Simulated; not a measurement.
**Angle-resolved view of the (001) face of hcp Re (6-atom slab)**

Aim: the bands that angle-resolved photoemission would see on the (001) face of hcp Re (6-atom slab), and the vacuum level. Spin–orbit coupling is left out of the bands unless a step names it.

Program: an electronic-structure code. Level of theory: DFT, PBEsol, plane-wave PAW, scalar-relativistic; PAW set soft_1. Results are calculated unless marked as measured.

## Step 1: The starting structure

Symmetry: P6_3/mmc, No. 194, hexagonal system. Conventional cell: a = 2.761 Å, b = 2.761 Å, c = 4.458 Å, α = 90.00°, β = 90.00°, γ = 120.00°. Nearest to Re lie 12 Re at 2.74 to 2.76 Å.

## Step 2: The crystal that the slab is cut from

The crystal itself, as given and without relaxation, is the reference for what the surface changes.

File input.yaml:

```yaml
crystal:
  lattice:
    - [2.7608, 0.0, 0.0]
    - [-1.3804, 2.3909229348, 0.0]
    - [0.0, 0.0, 4.4582]
  atoms:
    - { symbol: Re, position: [0.6666666667, 0.3333333333, 0.75] }
    - { symbol: Re, position: [0.3333333333, 0.6666666667, 0.25] }
kpoints:
  mp_grid: { grid: [12, 12, 6] }
scf:
  occupations: { method: fermi_dirac, width: 0.05 }
  n_extra_bands: 4
hamiltonian:
  xc: pbesol
  pseudopotentials: { kind: paw, paw: { folder: soft_1 }, xc_functional: pbe }
output:
  forces: true
  stress: true
```

Run with:

```bash
$ dft run input.yaml --threads 4 --pin off --max-ram 14336MiB --backend cpu --events-out ev --progress --plain --runs-dir out
```

Numbers of over 12 decimals in the logs are rounded to 6 here.

Output:

```text
scf.n_extra_bands = 4 over 15 filled bands (N_el = 30.0): the run solves 19 bands
Engine: dft, x86_64-unknown-linux-gnu
Pseudopotentials: kind: paw
Pseudopotential: Re, paw, valence charge 15, recommended cutoff 420 eV (normal), soft_1/Re.paw
Functional definition: PBEsol
  exchange = pbesol_x
  correlation = pbesol_c
Crystal: 2 atoms, lattice volume = 29.428 Å³
Basis set: ecut = 420 eV, 573 PW (Γ), exchange–correlation on 40×40×60 points (8 copies of the dense FFT grid, shifted against one another)
Bands: 19, of which v1, the nominal top of the filled ones, is band 15 counted from 1 (14 counted from 0)
Symmetry: 24 space group operations
Space group: P63/mmc (ITA 194), of the structure as read, at distance tolerance 3.1e-5 Å
k-points: 76 of 864
Non-local potential: Re, projectors of the file, l = 0: 3, l = 1: 2, l = 2: 2, l = 3: 1
PAW form: soft (Blöchl's): semilocal exchange-correlation on the pseudo side does not see the compensation charge
PAW frozen core: Re, regenerated for the run's functional, and the local potential with it (the file was generated under x = pbe(κ = 0.804, μ = 0.219515), c = pbe(β = 0.066725))
PAW one-centre angular grid: Re, 590 points (default); XC on 64 Gauss nodes
Initial density: superposition of atomic densities (chi_scale 0.1, normalization cell)
Initial wavefunctions: pseudopotential atomic-orbital guess
Functional: x = pbesol(κ = 0.804, μ = 0.123457), c = pbesol(β = 0.046)
SCF iter   1: F=—  HF=-21477.183843 eV  |F-HF|=—  |Δ(HF+E_count)|=         —  Δρ=6.24e-2  dr2=1.07e0  ethr=3.10e-3  ⟨swp⟩=4.9  Hψ=5864  notcnv=0
preconditioner: auto → none  [metal: Δε(μ)=0.074 eV  Ē_g=6.412 eV  σ=0.050 eV  W_gap=0.35  n_scr=8 (ndim 8)  ℏωp=25.6 eV  f_vac=0.000  D(μ)=1.48/eV (n_scr^D=22)  sad-step TF]
SCF iter   2: F=—  HF=-21476.890859 eV  |F-HF|=—  |Δ(HF+E_count)|=   2.93e-1  Δρ=3.64e-2  dr2=3.52e-1  ethr=3.10e-3  ⟨swp⟩=2.0  Hψ=2317  notcnv=0
SCF iter   3: F=—  HF=-21476.753810 eV  |F-HF|=—  |Δ(HF+E_count)|=   1.37e-1  Δρ=1.83e-3  dr2=3.63e-4  ethr=1.17e-3  ⟨swp⟩=3.0  Hψ=2802  notcnv=0
SCF iter   4: F=—  HF=-21476.754168 eV  |F-HF|=—  |Δ(HF+E_count)|=   3.58e-4  Δρ=1.91e-4  dr2=1.16e-5  ethr=1.21e-6  ⟨swp⟩=2.1  Hψ=2091  notcnv=0
SCF iter   5: F=—  HF=-21476.754164 eV  |F-HF|=—  |Δ(HF+E_count)|=   3.40e-6  Δρ=3.09e-5  dr2=1.96e-7  ethr=3.86e-8  ⟨swp⟩=2.0  Hψ=1953  notcnv=0
SCF iter   6: F=-21476.754164 eV  HF=-21476.754164 eV  |F-HF|=6.09e-9  |Δ(HF+E_count)|=   1.60e-9  Δρ=7.07e-6  dr2=1.14e-8  ethr=3.33e-10  ⟨swp⟩=4.0  Hψ=4598  notcnv=0
SCF 1 converged in 6 iterations: F = -21476.754164 eV  dr2 = 1.14e-8
  greatest PAW one-centre occupation: 0.999 electrons in one spin orbital (limit 2), on the Re atom at site 1 (counted from 0), in its partial waves of l = 0
SCF converged after 6 iterations
Free energy (F): -21476.754164 eV
Harris-Foulkes:  -21476.754164 eV  (|F-HF|=6.09e-9)
Internal energy: -21476.740954 eV  (E = F + TS)
E sigma→0 (E₀):  -21476.747559 eV
Entropy (-TS):   -0.013210 eV (-6.605 meV/atom)
Fermi energy:    23.835823 eV
--- Per-component energies (eV) ---
  E_band       = -146.796104
  E_kinetic    = 1046.243672
  E_local      = -1547.913954  (includes V_loc(G=0)·N_el)
  E_nonlocal   = 164.985276
  E_hartree    = 538.761934
  E_xc         = -708.694528
  E_vxc        = -580.297623  (∫ρ·V_xc dr)
  E_paw        = -17151.994906  (= ΣΔE_a)
  E_vpaw       = -307.336206  (= ΣTr[D̂ρ^β])
  E_aug_tail   = 0.000100  (compensation charges beyond the density's cutoff)
  E_ewald      = -3818.595200
  E_core_change = 0.466653  (= ΣΔE_core)
  E_smearing   = -0.013210  (= −TS)
  E_closure    = -0.000000  (closes the sum)
  Σ components = -21476.754164   (vs F -21476.754164, Δ=0.00e0)
--- Forces (eV/Å), atoms counted from 1 ---
  atom   1  Re     0.00000000    -0.00000000    -0.00000000
  atom   2  Re     0.00000000     0.00000000     0.00000000
  max |Σ_I F_I| component: 0.00e0 eV/Å
--- Stress (GPa, compression-positive) ---
       -4.624671       0.000000       0.000000
        0.000000      -4.624671      -0.000000
        0.000000      -0.000000      -2.532353
  P = ⅓ Tr σ = -3.9272 GPa (-39.272 kbar)
```

Wall time 6.4 s (4 threads of Intel Xeon at 2.50GHz (Skylake/Cascade Lake), shared host); peak memory 0.34 GiB; 6.5 s of CPU time.

The column dr2 measures how far the density is from self-consistency, as an energy; F and HF (Harris–Foulkes) agree once it is small.

This step gave:

```
free energy             : -21476.7542 eV
energy at zero smearing : -21476.7476 eV
smearing term TS        : 0.01321 eV
Fermi energy            : 23.84 eV
symmetry operations     : 24
pressure                : -3.927 GPa
```

At this lattice the functional leaves a pressure of -3.9 GPa, which narrows the bands against the functional's own equilibrium.

The run ends at a pressure of -3.93 GPa.

## Step 3: Relaxing the atoms

System of this step: Re. The cell holds 6 atoms: 6 Re. Its edges and angles: a = 2.761 Å, b = 2.761 Å, c = 25.145 Å, α = 90.0°, β = 90.0°, γ = 120.0°. It derives from Re. How the cell was made: stoichiometric; both faces alike. Regions: L1, 1 atom (1 Re); L2, 1 atom (1 Re); L3, 1 atom (1 Re); mid, 1 atom (1 Re); rest, 2 atoms (2 Re). Vacuum lies along c.

The cut or typed positions aren't at rest, and spectra shift with geometry, so the relaxation comes first. 2 atoms are held to stand for the bulk.

File input.yaml:

```yaml
crystal:
  lattice:
    - [2.7608, 0.0, 0.0]
    - [-1.3804, 2.3909229348, 0.0]
    - [0.0, 0.0, 25.1455]
  atoms:
    - { symbol: Re, position: [0.333333333, 0.666666667, 0.721620171] }
    - { symbol: Re, position: [0.666666667, 0.333333333, 0.632972102] }
    - { symbol: Re, position: [0.333333333, 0.666666667, 0.544324034] }
    - { symbol: Re, position: [0.666666667, 0.333333333, 0.455675966] }
    - { symbol: Re, position: [0.333333333, 0.666666667, 0.367027898] }
    - { symbol: Re, position: [0.666666667, 0.333333333, 0.278379829] }
kpoints:
  mp_grid: { grid: [12, 12, 1] }
scf:
  occupations: { method: fermi_dirac, width: 0.05 }
  n_extra_bands: 8
hamiltonian:
  xc: pbesol
  pseudopotentials: { kind: paw, paw: { folder: soft_1 }, xc_functional: pbe }
output:
  forces: true
  write_potential: true
  volumetric_format: []
relax:
  f_tol: 0.03
  max_steps: 45
  constraints: [{ sites: [2, 3] }]
```

Output:

```text
[...]
Crystal: 6 atoms, lattice volume = 165.982 Å³
Basis set: ecut = 420 eV, 3235 PW (Γ), exchange–correlation on 40×40×360 points (8 copies of the dense FFT grid, shifted against one another)
Bands: 53, of which v1, the nominal top of the filled ones, is band 45 counted from 1 (44 counted from 0)
Symmetry: 12 space group operations
[...]
k-points: 19 of 144
[...]
SCF iter   1: F=—  HF=-64430.057657 eV  |F-HF|=—  |Δ(HF+E_count)|=         —  Δρ=5.17e-2  dr2=3.44e1  ethr=3.10e-3  ⟨swp⟩=9.0  Hψ=4766  notcnv=0
[...]
SCF iter   7: F=-64427.563636 eV  HF=-64427.563636 eV  |F-HF|=3.45e-7  |Δ(HF+E_count)|=   2.43e-5  Δρ=6.40e-5  dr2=1.05e-5  ethr=2.50e-8  ⟨swp⟩=12.9  Hψ=10315  notcnv=0
SCF 1 converged in 7 iterations: F = -64427.563636 eV  dr2 = 1.05e-5
[...]
relax step   1: F+E_penalty+E_count = -64427.56363598 eV  Δ(F+E_penalty+E_count) = +0.000e0 eV  max|allowed force component| = 1.364e0 eV/Å  Δτ_max = 0.0000 Å  (7 SCF iters, dr2 threshold 2.25e-5 eV, accepted)
[...]
SCF iter   1: F=—  HF=-64427.865045 eV  |F-HF|=—  |Δ(HF+E_count)|=         —  Δρ=1.93e-2  dr2=2.92e0  ethr=3.10e-3  ⟨swp⟩=6.5  Hψ=3010  notcnv=0
[...]
SCF iter   6: F=-64427.550818 eV  HF=-64427.550823 eV  |F-HF|=4.49e-6  |Δ(HF+E_count)|=   5.46e-6  Δρ=7.56e-5  dr2=1.46e-5  ethr=1.11e-7  ⟨swp⟩=12.7  Hψ=10841  notcnv=0
SCF 2 converged in 6 iterations: F = -64427.550818 eV  dr2 = 1.46e-5
[...]
relax step   2: F+E_penalty+E_count = -64427.55081821 eV  Δ(F+E_penalty+E_count) = +1.282e-2 eV  max|allowed force component| = 2.067e0 eV/Å  Δτ_max = 0.1948 Å  (6 SCF iters, dr2 threshold 1.00e-4 eV, rejected (line search))
iter 1 solved again at ethr=5.39e-4 eV; its pass at ethr=3.10e-3 eV (dr2=4.85e-1 eV) is discarded
[...]
SCF iter   8: F=-64427.776093 eV  HF=-64427.776093 eV  |F-HF|=9.85e-9  |Δ(HF+E_count)|=   9.81e-8  Δρ=2.46e-6  dr2=2.29e-8  ethr=1.11e-10  ⟨swp⟩=11.9  Hψ=8230  notcnv=0
SCF 3 converged in 8 iterations: F = -64427.776093 eV  dr2 = 2.29e-8
relax step   3: F+E_penalty+E_count = -64427.77609337 eV  Δ(F+E_penalty+E_count) = -2.125e-1 eV  max|allowed force component| = 1.583e-1 eV/Å  Δτ_max = 0.0949 Å  (8 SCF iters, accepted)
[...]
relax step   4: F+E_penalty+E_count = -64427.77698614 eV  Δ(F+E_penalty+E_count) = -8.928e-4 eV  max|allowed force component| = 8.630e-2 eV/Å  Δτ_max = 0.0179 Å  (6 SCF iters, dr2 threshold 1.57e-6 eV, accepted)
SCF iter   1: F=—  HF=-64427.778194 eV  |F-HF|=—  |Δ(HF+E_count)|=         —  Δρ=1.12e-3  dr2=2.07e-2  ethr=2.54e-4  ⟨swp⟩=2.1  Hψ=1532  notcnv=0  defer=24
[...]
SCF iter   6: F=-64427.777601 eV  HF=-64427.777601 eV  |F-HF|=3.97e-8  |Δ(HF+E_count)|=   1.79e-7  Δρ=4.53e-6  dr2=8.52e-8  ethr=1.11e-10  ⟨swp⟩=10.6  Hψ=8942  notcnv=0
SCF 5 converged in 6 iterations: F = -64427.777601 eV  dr2 = 8.52e-8
relax step   5: F+E_penalty+E_count = -64427.77760088 eV  Δ(F+E_penalty+E_count) = -6.147e-4 eV  max|allowed force component| = 1.386e-3 eV/Å  Δτ_max = 0.0089 Å  (6 SCF iters, accepted)
NSCF: frozen V_eff on 19 k-points
the band table was solved once a step of the walk had ended and its energy, with any forces and stress, was formed, with the checks that follow a solve (5267 applications of the Hamiltonian). They found nothing against the state; the energy, forces and stress were not computed again (output.eigenvalues in the input reference)
WARN: The output density's exchange-correlation potential varies sharply where the density is thin. Do not read a vacuum level from v_tot or v_xc, or from such a field of the output density. On a cell that repeats whose density bears no net charge and no dipole along the vacuum's axis use v_es (v_loc + v_h of the components); under efield.dipole_correction with no amplitude use v_es + v_field, which holds any externa [...]
SCF converged after 6 iterations
Free energy (F): -64427.777601 eV
[...]
Internal energy: -64427.729696 eV  (E = F + TS)
E sigma→0 (E₀):  -64427.753648 eV
Entropy (-TS):   -0.047905 eV (-7.984 meV/atom)
Fermi energy:    10.379756 eV
[...]
--- Forces (eV/Å), atoms counted from 1 ---
  atom   1  Re    -0.00000000     0.00000000    -0.00138582
  atom   2  Re     0.00000000    -0.00000000    -0.00079552
  atom   3  Re    -0.00000000     0.00000000    -0.76523110
  atom   4  Re     0.00000000    -0.00000000     0.76523110
  atom   5  Re     0.00000000     0.00000000     0.00079552
  atom   6  Re    -0.00000000    -0.00000000     0.00138582
  max |Σ_I F_I| component: 4.01e-17 eV/Å
--- Band table (eV; the first three rows and the last of 19) ---
  k-point 0: bands = [... 41 lower, 9.0002, 9.2168, 9.3262, 9.3262, 9.5601, 9.5601, 10.7103, 11.0145, ... 4 higher]
  k-point 1: bands = [... 41 lower, 9.1939, 9.2283, 9.3841, 9.5295, 9.6252, 9.7782, 10.3979, 10.4353, ... 4 higher]
  k-point 2: bands = [... 41 lower, 9.4448, 9.5229, 9.5661, 9.6835, 9.7824, 10.0448, 10.1324, 10.3721, ... 4 higher]
  k-point 18: bands = [... 41 lower, 8.8839, 8.8839, 10.3328, 10.3590, 11.1290, 12.3544, 12.9367, 12.9367, ... 4 higher]
--- Relaxed structure (5 steps of the walk, 4 accepted, 0 SCFs on fresh bases) ---
  F+E_penalty+E_count = -64427.77760088 eV   max|allowed force component| = 1.386e-3 eV/Å
  atoms:
    - { symbol: Re, position: [0.333333, 0.666667, 0.717874] }
    - { symbol: Re, position: [0.666667, 0.333333, 0.635021] }
    - { symbol: Re, position: [0.333333, 0.666667, 0.544324034] }
    - { symbol: Re, position: [0.666667, 0.333333, 0.455675966] }
    - { symbol: Re, position: [0.333333, 0.666667, 0.364979] }
    - { symbol: Re, position: [0.666667, 0.333333, 0.282126] }
```

It took 86 s on 4 threads; peak memory 0.59 GiB; 2.2 min of CPU time.

The steps of the relaxation:

| step | energy less that of the first step (eV) | largest force component (eV/Å) |
| --- | --- | --- |
| 1 | 0.0000 | 1.3638 |
| 2 | 0.0128 | 2.0672 |
| 3 | -0.2125 | 0.1583 |
| 4 | -0.2133 | 0.0863 |
| 5 | -0.2140 | 0.0014 |

Relaxation step 2 was tried and not accepted.

Forces are held to the 12 operations that the run works with; a distortion that breaks them can't arise in this run.

The atoms that moved most (Å):

| atom | dx | dy | dz | length |
| --- | --- | --- | --- | --- |
| Re6 | 0.000 | 0.000 | 0.094 | 0.094 |
| Re1 | 0.000 | 0.000 | -0.094 | 0.094 |
| Re2 | 0.000 | 0.000 | 0.052 | 0.052 |
| Re5 | 0.000 | 0.000 | -0.052 | 0.052 |

The relaxed structure:

```cif
data_structure
_symmetry_space_group_name_H-M 'P 1'
_symmetry_Int_Tables_number 1
_cell_length_a 2.7608
_cell_length_b 2.7608
_cell_length_c 25.1455
_cell_angle_alpha 90.000
_cell_angle_beta 90.000
_cell_angle_gamma 120.000
_cell_volume 165.98
loop_
_atom_site_label
_atom_site_type_symbol
_atom_site_fract_x
_atom_site_fract_y
_atom_site_fract_z
_atom_site_occupancy
Re1 Re 0.33333 0.66667 0.71787 1
Re2 Re 0.66667 0.33333 0.63502 1
Re3 Re 0.33333 0.66667 0.54432 1
Re4 Re 0.66667 0.33333 0.45568 1
Re5 Re 0.33333 0.66667 0.36498 1
Re6 Re 0.66667 0.33333 0.28213 1
```

Numbers from this step:

```yaml
free_energy: -64427.7776 eV
energy_at_zero_smearing: -64427.7536 eV
smearing_term_ts: 0.04791 eV
fermi_energy: 10.38 eV
symmetry_operations: 12
work_function_upper_face: 4.996 eV
work_function_lower_face: 4.996 eV
```

The relaxation ends 36 meV an atom lower, with a largest force component of 0.0014 eV/Å on the free atoms.

## Step 4: Bands by layer

This is the main run. States are solved along the surface zone's path and weighed by where they lie along the normal, since photoemission sees the top layers.

File input.yaml:

```yaml
crystal:
  lattice:
    - [2.7608, 0.0, 0.0]
    - [-1.3804, 2.3909229348, 0.0]
    - [0.0, 0.0, 25.1455]
  atoms:
    - { symbol: Re, position: [0.3333333333, 0.6666666667, 0.7178742666] }
    - { symbol: Re, position: [0.6666666667, 0.3333333333, 0.6350207953] }
    - { symbol: Re, position: [0.3333333333, 0.6666666667, 0.544324034] }
    - { symbol: Re, position: [0.6666666667, 0.3333333333, 0.455675966] }
    - { symbol: Re, position: [0.3333333333, 0.6666666667, 0.3649792047] }
    - { symbol: Re, position: [0.6666666667, 0.3333333333, 0.2821257334] }
kpoints:
  mp_grid: { grid: [18, 18, 1] }
scf:
  occupations: { method: fermi_dirac, width: 0.05 }
  n_extra_bands: 8
hamiltonian:
  xc: pbesol
  pseudopotentials: { kind: paw, paw: { folder: soft_1 }, xc_functional: pbe }
output:
  forces: true
  write_potential: true
  volumetric_format: []
  dos:
    projected: true
    de: 0.05
    e_range: [-30, 12]
    method: { smearing: { sigma: 0.15, scheme: gaussian } }
  eigenstates:
    kpoints:
      - [0.33333333, 0.33333333, 0.0]
      - [0.31666667, 0.31666667, 0.0]
      - [0.3, 0.3, 0.0]
      - [0.28333333, 0.28333333, 0.0]
      - [0.26666667, 0.26666667, 0.0]
      - [0.25, 0.25, 0.0]
      # [... 40 more points ...]
      - [0.36666667, 0.26666667, 0.0]
      - [0.35, 0.3, 0.0]
    e_range: [-8.0, 4.0]
    unfold:
      supercell_matrix: [[1, 0, 0], [0, 1, 0], [0, 0, 1]]
      layers:
        axis: 3
        edges: [0.123052, 0.410328, 0.410428, 0.589572, 0.589672, 0.876948]
```

Output:

```text
[...]
Crystal: 6 atoms, lattice volume = 165.982 Å³
Basis set: ecut = 420 eV, 3235 PW (Γ), exchange–correlation on 40×40×360 points (8 copies of the dense FFT grid, shifted against one another)
Bands: 53, of which v1, the nominal top of the filled ones, is band 45 counted from 1 (44 counted from 0)
Symmetry: 12 space group operations
[...]
k-points: 37 of 324
[...]
SCF iter   1: F=—  HF=-64430.326983 eV  |F-HF|=—  |Δ(HF+E_count)|=         —  Δρ=5.03e-2  dr2=2.26e1  ethr=3.10e-3  ⟨swp⟩=9.2  Hψ=9538  notcnv=0  defer=3
[...]
SCF iter   9: F=-64427.791574 eV  HF=-64427.791574 eV  |F-HF|=5.72e-9  |Δ(HF+E_count)|=   3.53e-7  Δρ=4.62e-6  dr2=5.75e-8  ethr=1.11e-10  ⟨swp⟩=16.3  Hψ=19291  notcnv=0
SCF 1 converged in 9 iterations: F = -64427.791574 eV  dr2 = 5.75e-8
[...]
SCF converged after 9 iterations
Free energy (F): -64427.791574 eV
[...]
Internal energy: -64427.758986 eV  (E = F + TS)
E sigma→0 (E₀):  -64427.775280 eV
Entropy (-TS):   -0.032588 eV (-5.431 meV/atom)
Fermi energy:    10.396660 eV
[...]
--- Forces (eV/Å), atoms counted from 1 ---
  atom   1  Re     0.00000000     0.00000000     0.02680933
  atom   2  Re     0.00000000    -0.00000000    -0.02032720
  atom   3  Re    -0.00000000     0.00000000    -0.79175645
  atom   4  Re     0.00000000    -0.00000000     0.79175645
  atom   5  Re     0.00000000     0.00000000     0.02032720
  atom   6  Re    -0.00000000    -0.00000000    -0.02680933
  max |Σ_I F_I| component: 2.43e-17 eV/Å
--- Band table (eV; the first three rows and the last of 37) ---
  k-point 0: bands = [... 41 lower, 8.9709, 9.1986, 9.2971, 9.2971, 9.5343, 9.5343, 10.6939, 10.9879, ... 4 higher]
  k-point 1: bands = [... 41 lower, 9.0587, 9.2080, 9.3896, 9.3931, 9.5310, 9.6327, 10.5465, 10.7464, ... 4 higher]
  k-point 2: bands = [... 41 lower, 9.1358, 9.3050, 9.4796, 9.6120, 9.6475, 9.9141, 10.0632, 10.2186, ... 4 higher]
  k-point 36: bands = [... 41 lower, 8.8568, 8.8568, 10.3085, 10.3331, 11.1025, 12.3287, 12.9135, 12.9135, ... 4 higher]
```

Elapsed: 56 s, on 4 threads; peak memory 0.71 GiB.

This step gave:

| Quantity | Value |
| --- | --- |
| free energy | -64427.7916 eV |
| energy at zero smearing | -64427.7753 eV |
| smearing term TS | 0.03259 eV |
| Fermi energy | 10.40 eV |
| zero of energy | Fermi level |
| share of occupied states in no projected shell | 0.021 of the occupied states in the window |
| DOS at the Fermi level | 4.175 states/eV/cell |
| work function, upper face | 5.014 eV |
| work function, lower face | 5.014 eV |

[end of part 1 of 3]

[Logs are printed without paths, hosts, clocks, repeated set-up lines and the standing remarks that a program may print on its own settings, such as how far it seeks lower states.]

[Hosts, paths, dates, database ids (printed as entryN), source tags and the programs' standing remarks are cut or masked in the printed files.]

[Maps of the electrostatic potential energy from the program leave out the sawtooth potential of an applied field or a dipole correction, so their vacuum need not be flat; work functions include it.]
